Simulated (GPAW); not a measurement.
# S K ELNES/XANES of Na2S (Fm-3m) from DFT

Aim: the near-edge shape at the S K edge of Na2S (Fm-3m), and what the core hole does to it.

Main program and level: GPAW 26.7.0; X-ray absorption from dipole matrix elements to empty bands, plane-wave PAW PBE.

The database entry behind the starting cell differs from later determinations by our own check (about 0.15 % long), so it need not match the best structure at ambient conditions.

**1. The structure**

Symmetry: Fm-3m, No. 225, cubic system. The conventional cell has a = 6.547 Å, b = 6.547 Å, c = 6.547 Å, α = 90.00°, β = 90.00°, γ = 90.00°. Nearest to S lie 8 Na at 2.83 Å. Nearest to Na lie 4 S at 2.83 Å. Farther neighbours and most contacts between anions are not listed.

As a file:

```cif
data_structure
_symmetry_space_group_name_H-M 'Fm-3m'
_symmetry_Int_Tables_number 225
_cell_length_a 6.5470
_cell_length_b 6.5470
_cell_length_c 6.5470
_cell_angle_alpha 90.000
_cell_angle_beta 90.000
_cell_angle_gamma 90.000
_cell_volume 280.63
loop_
_atom_site_label
_atom_site_type_symbol
_atom_site_symmetry_multiplicity
_atom_site_Wyckoff_symbol
_atom_site_fract_x
_atom_site_fract_y
_atom_site_fract_z
_atom_site_occupancy
S1 S 4 a 0.00000 0.00000 0.00000 1
Na1 Na 8 c 0.25000 0.25000 0.75000 1
```

**2. Ground state of the crystal**

The ground state comes first: it tells whether the system has a gap, which decides how the excited electron is treated.

scf.py

```python
import numpy as np
from ase import Atoms
from ase.parallel import parprint, paropen
from gpaw import GPAW, PW, FermiDirac, Mixer, MixerDif, setup_paths
from gpaw.test import gen
setup_paths.insert(0, '.')
gen('S', name='nch1s', xcname='PBE', corehole=(1, 0, 0), write_xml=True)
from gpaw.mpi import world
world.barrier()

atoms = Atoms('SNa2',
    cell=[[0, 3.2735, 3.2735],
     [3.2735, 0, 3.2735],
     [3.2735, 3.2735, 0]],
    scaled_positions=[[0, 0, 0],
     [0.75, 0.75, 0.75],
     [0.25, 0.25, 0.25]],
    pbc=True)
atoms.calc = calc = GPAW(legacy_gpaw=True, mode=PW(500, force_complex_dtype=True), xc='PBE', setups={0: 'nch1s'},
    kpts={'size': (7, 7, 7), 'gamma': True}, occupations=FermiDirac(0.05),
    charge=0, mixer=Mixer(0.1, 5, 50), maxiter=150,
    convergence={'density': 0.0001, 'eigenstates': 1e-6}, txt='scf.txt')
energy = atoms.get_potential_energy() + calc.get_reference_energy()
ef = calc.get_fermi_level()
out = dict(energy=energy, fermi=ef, forces=atoms.get_forces().tolist())
parprint(f'all-electron energy {energy:.4f} eV, Fermi level {ef:.4f} eV')
ev = np.array([[calc.get_eigenvalues(k, s) for k in range(len(calc.get_ibz_k_points()))] for s in range(calc.get_number_of_spins())])
out['homo'], out['lumo'], out['counts'] = ev[ev < ef].max(), ev[ev > ef].min(), sorted(set((ev < ef).sum((0, 2)).tolist()))
out['filled'] = (ev[:, 0] < ef).sum(1).tolist()
import json
with paropen('out.json', 'w') as f:
    json.dump(out, f)
```

Run with:

```sh
$ OMP_NUM_THREADS=1 mpirun -n 4 gpaw python scf.py
```

Numbers of over 12 decimals in the logs are rounded to 6 here.

The program printed:

```text
Input parameters:
  convergence: {density: 0.0001,
                eigenstates: 1e-06}
  kpts: {gamma: True,
         size: (7, 7, 7)}
  maxiter: 150
  mixer: {backend: pulay,
          beta: 0.1,
          method: separate,
          nmaxold: 5,
          weight: 50}
  mode: {ecut: 500.0,
         force_complex_dtype: True,
         name: pw}
  occupations: {fixmagmom: False,
                name: fermi-dirac,
                width: 0.05}
  setups: {0: nch1s}
  xc: PBE

Initialize ...

[... PAW data sets ...]

Reference energy: -19694.841194  # eV

Spin-paired calculation

[... convergence settings ...]
Symmetries present (total): 48
  [... symmetry matrices ...]

343 k-points: 7 x 7 x 7 Monkhorst-Pack grid
20 k-points in the irreducible part of the Brillouin zone
       k-points in crystal coordinates                weights
   0:     0.00000000    0.00000000    0.00000000          1/343
   1:     0.14285714    0.14285714    0.00000000          6/343
   2:     0.14285714    0.14285714    0.14285714          8/343
   3:     0.28571429    0.14285714    0.14285714         12/343
   4:     0.28571429    0.28571429    0.00000000          6/343
   5:     0.28571429    0.28571429    0.14285714         24/343
   6:     0.28571429    0.28571429    0.28571429          8/343
   7:     0.42857143   -0.28571429   -0.28571429         12/343
   8:     0.42857143    0.28571429   -0.42857143         48/343
   9:     0.42857143    0.28571429   -0.28571429         24/343
          ...
  19:     0.42857143    0.42857143    0.42857143          8/343

Wave functions: Plane wave expansion
  Cutoff energy: 500.000 eV
  Number of coefficients (min, max): 1760, 1807
  Pulay-stress correction: 0.000000 eV/Ang^3 (de/decut=0.000000)
  Using FFTW library
  Wavefunction extrapolation:
    Improved wavefunction reuse through dual PAW basis

Occupation numbers: Fermi-Dirac:
  width: 0.0500  # eV

Eigensolver
   Davidson(niter=2)

Densities:
  Coarse grid: 24*24*24 grid
  Fine grid: 48*48*48 grid
  Total Charge: 0.000000

Density mixing:
  Method: separate
  Backend: pulay
  Linear mixing parameter: 0.1
  old densities: 5
  Width of damping distribution: 1.1
  Damping of long wavelength oscillations: 50

[... Hamiltonian set-up ...]
Number of atoms: 3
Number of atomic orbitals: 18
Number of bands in calculation: 16
Number of valence electrons: 20
Bands to converge: occupied

... initialized

Initializing position-dependent things.

Density initialized from atomic densities
Creating initial wave functions:
  16 bands from LCAO basis set

                      Na

            Na

       S

Atomic positions and initial magnetic moments

Positions:
   0 S      0.000000    0.000000    0.000000    ( 0.0000,  0.0000,  0.0000)
   1 Na     4.910250    4.910250    4.910250    ( 0.0000,  0.0000,  0.0000)
   2 Na     1.636750    1.636750    1.636750    ( 0.0000,  0.0000,  0.0000)

Unit cell:
           periodic     x           y           z      points  spacing
  1. axis:    yes    0.000000    3.273500    3.273500    24     0.1575
  2. axis:    yes    3.273500    0.000000    3.273500    24     0.1575
  3. axis:    yes    3.273500    3.273500    0.000000    24     0.1575

  Lengths:   4.629428   4.629428   4.629428
  Angles:   60.000000  60.000000  60.000000

Effective grid spacing dv^(1/3) = 0.1718

iter:   1   -10.400918
iter:   2   -10.218536   -1.88  -1.14
iter:   3    -9.981600   -2.03  -1.21
iter:   4    -9.985557   -2.96  -1.48
iter:   5    -9.991234c  -3.46  -1.84
iter:   6    -9.991205c  -4.58  -2.84
iter:   7    -9.991269c  -5.02  -2.92
iter:   8    -9.991271c  -6.03c -3.41
iter:   9    -9.991256c  -5.27  -3.27
iter:  10    -9.991256c  -6.88c -4.35c

Converged after 10 iterations.

Dipole moment: (-0.000000, -0.000000, -0.000000) |e|*Ang

Energy contributions relative to reference atoms: (reference = -19694.841194)

Kinetic:        +12.322759
Potential:      -11.431985
External:        +0.000000
XC:             -10.876443
Entropy (-ST):   -0.000000
Local:           -0.005586
SIC:             +0.000000
--------------------------
Free energy:     -9.991256
Extrapolated:    -9.991256

Showing only first 2 kpts
 Kpt  Band  Eigenvalues  Occupancy
  0     8      0.26720    2.00000
  0     9      0.26720    2.00000
  0    10      2.75622    0.00000
  0    11      7.99324    0.00000

  1     8      0.17345    2.00000
  1     9      0.17345    2.00000
  1    10      3.52679    0.00000
  1    11      7.55725    0.00000

Fermi level: 1.34054

Gap: 2.489 eV
Transition (v -> c):
  (s=0, k=0, n=9, [0.00, 0.00, 0.00]) -> (s=0, k=0, n=10, [0.00, 0.00, 0.00])
No difference between direct/indirect transitions

Forces in eV/Ang:
  0 S    -0.00000   -0.00000   -0.00000
  1 Na   -0.00000   -0.00000   -0.00000
  2 Na    0.00000    0.00000   -0.00000
Scalar-relativistic atomic PBE calculation for S (Sulfur, Z=16)
Core hole in 1s state (1s occupation: 2.0)
450 radial gridpoints.
|------------------------------------------------|
|------------------------------------------------|
[... the atom generator's iteration count ...]

Energy contributions:
-------------------------
Kinetic:     +400.475044
XC:           -25.464799
Potential:   -774.020431
-------------------------
Total:       -399.010186

state      eigenvalue         ekin         rmax
-----------------------------------------------
1s^2.0 :   -88.400017   122.217219        0.063
2s^2.0 :    -7.779192    18.562705        0.388
2p^6.0 :    -5.751522    17.633089        0.326
3s^2.0 :    -0.634076     2.729428        1.412
3p^4.0 :    -0.257545     1.914451        1.605
-----------------------------------------------
(units: Bohr and Hartree)

Generating PAW setup
Kinetic energy of the core from tauc = 388.453022
Cutoffs:
rc(s)=1.840
rc(p)=1.850
rc(d)=1.700
rc(vbar)=1.720
rc(comp)=1.430
rc(nct)=1.850

Kinetic energy of the core states: 387.358382
Charge: 0.0
Core electrons: 10.0
Valence electrons: 6.0
Pseudo-core charge: 0.058697
Shape function alpha=4.890
Pseudo-electron charge 6.443685
state    eigenvalue         norm
--------------------------------
3s(2) :    -0.634076     1.192540
*s    :     0.365924
3p(4) :    -0.257545     0.999977
*p    :     0.742455
*d    :     0.000000
--------------------------------

Diagonalizing with gridspacing h=0.050

state   all-electron     PAW
-------------------------------
3s:      -0.634076    -0.634693
3p:      -0.257545    -0.257957
*d:                    0.042231
*f:                    0.074234
-------------------------------
all-electron energy -19704.8325 eV, Fermi level 1.3405 eV
```

The job ended after 5.1 s (4 MPI ranks of Intel Xeon 6975P-C (Granite Rapids), shared host; peak memory 0.18 GiB; 19 s of CPU time).

The mesh shows a gap of 2.49 eV, so the hole is first treated in a charged cell, without the excited electron.

**3. Spectrum without a core hole, S atom 1**

Without a hole the spectrum is the empty density of states of the right symmetry on the absorber, weighted by matrix elements. It needs only the small cell and serves as the baseline. The data set with a hole of occupation 0 only carries the core orbital.

The absorber has 8 Na at 2.83 Å (cubic, site symmetry m-3m).

xas.py

```python
import numpy as np
from ase import Atoms
from ase.parallel import parprint, paropen
from gpaw import GPAW, PW, FermiDirac, Mixer, MixerDif, setup_paths
from gpaw.test import gen
setup_paths.insert(0, '.')
gen('S', name='nch1s', xcname='PBE', corehole=(1, 0, 0), write_xml=True)
from gpaw.mpi import world
world.barrier()

atoms = Atoms('SNa2',
    cell=[[0, 3.2735, 3.2735],
     [3.2735, 0, 3.2735],
     [3.2735, 3.2735, 0]],
    scaled_positions=[[0, 0, 0],
     [0.75, 0.75, 0.75],
     [0.25, 0.25, 0.25]],
    pbc=True)
atoms.calc = calc = GPAW(legacy_gpaw=True, mode=PW(500, force_complex_dtype=True), xc='PBE', setups={0: 'nch1s'},
    kpts={'size': (7, 7, 7), 'gamma': True}, occupations=FermiDirac(0.02),
    charge=0, mixer=Mixer(0.1, 5, 50), maxiter=150,
    convergence={'density': 0.0001, 'eigenstates': 1e-6}, txt='scf.txt')
energy = atoms.get_potential_energy() + calc.get_reference_energy()
ef = calc.get_fermi_level()
out = dict(energy=energy, fermi=ef, forces=atoms.get_forces().tolist())
parprint(f'all-electron energy {energy:.4f} eV, Fermi level {ef:.4f} eV')
ev = np.array([[calc.get_eigenvalues(k, s) for k in range(len(calc.get_ibz_k_points()))] for s in range(calc.get_number_of_spins())])
out['homo'], out['lumo'], out['counts'] = ev[ev < ef].max(), ev[ev > ef].min(), sorted(set((ev < ef).sum((0, 2)).tolist()))
out['filled'] = (ev[:, 0] < ef).sum(1).tolist()

from ase.units import Ha
from gpaw.xas import dipole_matrix_elements
nb = int(calc.get_number_of_electrons() / 2) + 45
top, nb = nb, nb + 8 + nb // 12
nscf = calc.fixed_density(kpts={'size': (6, 6, 6), 'gamma': True}, nbands=nb,
    convergence={'bands': top, 'eigenstates': 5e-3}, maxiter=60, txt='nscf.txt')
cell = atoms.cell.array
ops = [cell.T @ U.T @ np.linalg.inv(cell.T) for U in nscf.wfs.kd.symmetry.op_scc]
filled = [10]  # bands filled in the ground state, by spin
E = np.arange(-25, 34, 0.1)
fwhm = np.interp(E, [4, 25], [0.9, 3.5])
Y, X, zero, highest = 0, 0, 1e9, 1e9
for spin in range(nscf.get_number_of_spins()):
    wfs = nscf.wfs
    mine = wfs.bd.get_slice()  # this rank's bands
    A = dipole_matrix_elements(wfs.setups[0])
    eps = np.zeros((wfs.kd.nibzkpts, nb))
    d = np.zeros((3, A.shape[1], wfs.kd.nibzkpts, nb), complex)
    for kpt in wfs.kpt_u:
        if kpt.s == spin and 0 in kpt.P_ani:
            eps[kpt.k, mine] = kpt.eps_n * Ha
            d[:, :, kpt.k, mine] = (kpt.weight * wfs.nspins / 2) ** 0.5 * np.inner(A, kpt.P_ani[0])
    world.sum(eps)
    world.sum(d)
    T = np.einsum('amkn,bmkn->abkn', d, d.conj()).real
    T = sum(np.einsum('ai,ijkn,bj->abkn', R, T, R) for R in ops) / len(ops)
    empty = np.ones_like(eps, bool) & (np.arange(nb) >= filled[spin])
    zero, highest = min(zero, eps[empty].min()), min(highest, eps[:, top - 1].min())
    lines = [(eps, T, empty)] if spin == 0 else lines + [(eps, T, empty)]
for eps, T, empty in lines:
    f = np.einsum('aakn->akn', T).reshape(3, -1)
    x = eps.ravel() - zero
    w = np.interp(x, E, fwhm) / 2.35482
    g = np.exp(-0.5 * ((E[:, None] - x) / w) ** 2) / (w * (2 * np.pi) ** 0.5)
    Y = Y + (f * empty.ravel()) @ g.T
    X = X + (f * ~empty.ravel()) @ g.T
out.update(E=E.round(2).tolist(), xas=Y.tolist(), xes=X.tolist(), zero=zero, valid=highest - zero, nk=len(eps), nb=nb)
for i in range(0, len(E), 10):
    parprint(f'{E[i]:7.2f}', *(f'{v:10.3e}' for v in Y[:, i]))
import json
with paropen('out.json', 'w') as f:
    json.dump(out, f)
```

Run with:

```sh
$ OMP_NUM_THREADS=1 mpirun -n 4 gpaw python xas.py
```

The program printed:

```text
Input parameters:
  convergence: {density: 0.0001,
                eigenstates: 1e-06}
  kpts: {gamma: True,
         size: (7, 7, 7)}
  maxiter: 150
  mixer: {backend: pulay,
          beta: 0.1,
          method: separate,
          nmaxold: 5,
          weight: 50}
  mode: {ecut: 500.0,
         force_complex_dtype: True,
         name: pw}
  occupations: {fixmagmom: False,
                name: fermi-dirac,
[...]
*p    :     0.742455
*d    :     0.000000
--------------------------------

Diagonalizing with gridspacing h=0.050

state   all-electron     PAW
-------------------------------
3s:      -0.634076    -0.634693
3p:      -0.257545    -0.257957
*d:                    0.042231
*f:                    0.074234
-------------------------------
all-electron energy -19704.8325 eV, Fermi level 0.6905 eV
[...]
32.00  2.619e-06  2.619e-06  2.619e-06
  33.00  2.586e-06  2.586e-06  2.586e-06
[key lines of the parts left out:]
Converged after 10 iterations.
Dipole moment: (0.000000, 0.000000, 0.000000) |e|*Ang
Free energy:     -9.991256
Fermi level: 0.69055
```

The job ended after 8.9 s (4 MPI ranks; peak memory 0.21 GiB; 34 s of CPU time).

The S K spectrum, S atom 1, no core hole (energy from the lowest empty level; intensity scaled to a mean of 1 over the first 20 eV):

| E (eV) | intensity |
| --- | --- |
| -2.0 | 0.00 |
| -1.4 | 0.00 |
| -0.8 | 0.00 |
| -0.2 | 0.00 |
| 0.4 | 0.06 |
| 1.0 | 0.18 |
| 1.6 | 0.58 |
| 2.2 | 0.93 |
| 2.8 | 0.78 |
| 3.4 | 0.79 |
| 4.0 | 1.25 |
| 4.6 | 1.77 |
| 5.2 | 1.97 |
| 5.8 | 1.15 |
| 6.4 | 0.87 |
| 7.0 | 0.78 |
| 7.6 | 0.60 |
| 8.2 | 0.54 |
| 8.8 | 0.64 |
| 9.4 | 0.83 |
| 10.0 | 0.98 |
| 10.6 | 1.24 |
| 11.2 | 1.59 |
| 11.8 | 1.64 |
| 12.4 | 1.24 |
| 13.0 | 0.87 |
| 13.6 | 0.87 |
| 14.2 | 1.11 |
| 14.8 | 1.27 |
| 15.4 | 1.23 |
| 16.0 | 1.08 |
| 16.6 | 0.99 |
| 17.2 | 0.99 |
| 17.8 | 1.05 |
| 18.4 | 1.09 |
| 19.0 | 1.09 |
| 19.6 | 1.04 |
| 20.2 | 0.97 |
| 20.8 | 0.91 |
| 21.4 | 0.85 |
| 22.0 | 0.78 |
| 22.6 | 0.69 |
| 23.2 | 0.59 |
| 23.8 | 0.50 |
| 24.4 | 0.42 |
| 25.0 | 0.39 |
| 25.6 | 0.39 |
| 26.2 | 0.42 |
| 26.8 | 0.48 |
| 27.4 | 0.56 |
| 28.0 | 0.65 |
| 28.6 | 0.74 |
| 29.2 | 0.82 |
| 29.8 | 0.87 |
| 30.4 | 0.89 |
| 31.0 | 0.89 |
| 31.6 | 0.87 |

Main maxima below 24 eV (height): 2.4 eV (0.97), 5.0 eV (2.08), 11.6 eV (1.68), 14.9 eV (1.28) and 18.6 eV (1.10). A K edge sees empty p states on the absorber.

The same matrix elements for filled bands give the S K emission of S atom 1 (ground-state approximation; energy from the lowest empty level, largest value 1):

| E (eV) | emission |
| --- | --- |
| -24.00 | 0.00 |
| -23.25 | 0.00 |
| -22.50 | 0.00 |
| -21.75 | 0.00 |
| -21.00 | 0.00 |
| -20.25 | 0.00 |
| -19.50 | 0.00 |
| -18.75 | 0.00 |
| -18.00 | 0.00 |
| -17.25 | 0.00 |
| -16.50 | 0.00 |
| -15.75 | 0.00 |
| -15.00 | 0.00 |
| -14.25 | 0.00 |
| -13.50 | 0.00 |
| -12.75 | 0.00 |
| -12.00 | 0.00 |
| -11.25 | 0.00 |
| -10.50 | 0.00 |
| -9.75 | 0.00 |
| -9.00 | 0.00 |
| -8.25 | 0.00 |
| -7.50 | 0.00 |
| -6.75 | 0.00 |
| -6.00 | 0.00 |
| -5.25 | 0.00 |
| -4.50 | 0.08 |
| -3.75 | 0.50 |
| -3.00 | 0.97 |
| -2.25 | 0.41 |
| -1.50 | 0.01 |
| -0.75 | 0.00 |
| 0.00 | 0.00 |
| 0.75 | 0.00 |
| 1.50 | 0.00 |
| 2.25 | 0.00 |
| 3.00 | 0.00 |

Emission maxima: -2.8 eV (1.00).

**4. Reference energy of the supercell**

The photon energy needs a difference of total energies, so the cell and mesh of the coming hole run are first run without a hole.

Changes to scf.py since step 2:

```diff
@@ -10,12 +10,21 @@
 
-atoms = Atoms('SNa2',
-    cell=[[0, 3.2735, 3.2735],
-     [3.2735, 0, 3.2735],
-     [3.2735, 3.2735, 0]],
+atoms = Atoms('S4Na8',
+    cell=[[0, 0, 6.547],
+     [6.547, 0, 0],
+     [0, 6.547, 0]],
     scaled_positions=[[0, 0, 0],
+     [0, 0.5, 0.5],
+     [0.5, 0.5, 0],
+     [0.5, 0, 0.5],
      [0.75, 0.75, 0.75],
-     [0.25, 0.25, 0.25]],
+     [0.75, 0.25, 0.25],
+     [0.25, 0.25, 0.75],
+     [0.25, 0.75, 0.25],
+     [0.25, 0.25, 0.25],
+     [0.25, 0.75, 0.75],
+     [0.75, 0.75, 0.25],
+     [0.75, 0.25, 0.75]],
     pbc=True)
 atoms.calc = calc = GPAW(legacy_gpaw=True, mode=PW(500, force_complex_dtype=True), xc='PBE', setups={0: 'nch1s'},
-    kpts={'size': (7, 7, 7), 'gamma': True}, occupations=FermiDirac(0.05),
+    kpts={'size': (3, 3, 3), 'gamma': True}, occupations=FermiDirac(0.02),
     charge=0, mixer=Mixer(0.1, 5, 50), maxiter=150,
```

Run with:

```sh
$ OMP_NUM_THREADS=1 mpirun -n 4 gpaw python scf.py
```

The program printed:

```text
Input parameters:
  convergence: {density: 0.0001,
                eigenstates: 1e-06}
  kpts: {gamma: True,
         size: (3, 3, 3)}
  maxiter: 150
  mixer: {backend: pulay,
          beta: 0.1,
          method: separate,
          nmaxold: 5,
          weight: 50}
  mode: {ecut: 500.0,
         force_complex_dtype: True,
         name: pw}
  occupations: {fixmagmom: False,
                name: fermi-dirac,
[...]
--------------------------------
3s(2) :    -0.634076     1.192540
*s    :     0.365924
3p(4) :    -0.257545     0.999977
*p    :     0.742455
*d    :     0.000000
--------------------------------

Diagonalizing with gridspacing h=0.050

state   all-electron     PAW
-------------------------------
3s:      -0.634076    -0.634693
3p:      -0.257545    -0.257957
*d:                    0.042231
*f:                    0.074234
-------------------------------
all-electron energy -78819.3292 eV, Fermi level 0.7105 eV
[key lines of the parts left out:]
Converged after 11 iterations.
Dipole moment: (-0.000000, -0.000000, -0.000000) |e|*Ang
Free energy:    -39.965340
Fermi level: 0.71054
```

Run time: 9.9 s. Hardware: 4 MPI ranks; peak memory 0.28 GiB.

Reference energy: -78819.329 eV with the cores included.

(Continued in part 2 of 2.)

[Banner, clock and machine lines of the logs are left out without a mark of their own.]

[Logs are printed without paths, hosts, clocks, repeated set-up lines and the standing remarks that a program may print on its own settings, such as how far it seeks lower states.]

[Hosts, paths, dates, database ids (printed as entryN), source tags and the programs' standing remarks are cut or masked in the printed files.]

[Lists of maxima count a maximum above −3 eV only where it reaches 4 % of the highest in the window and stands out from its surroundings by 2 % of it (1.5 % where it reaches 55 %); shoulders and weaker maxima are passed over, and of the rest the first, up to two pre-edge ones and the few strongest are named.]
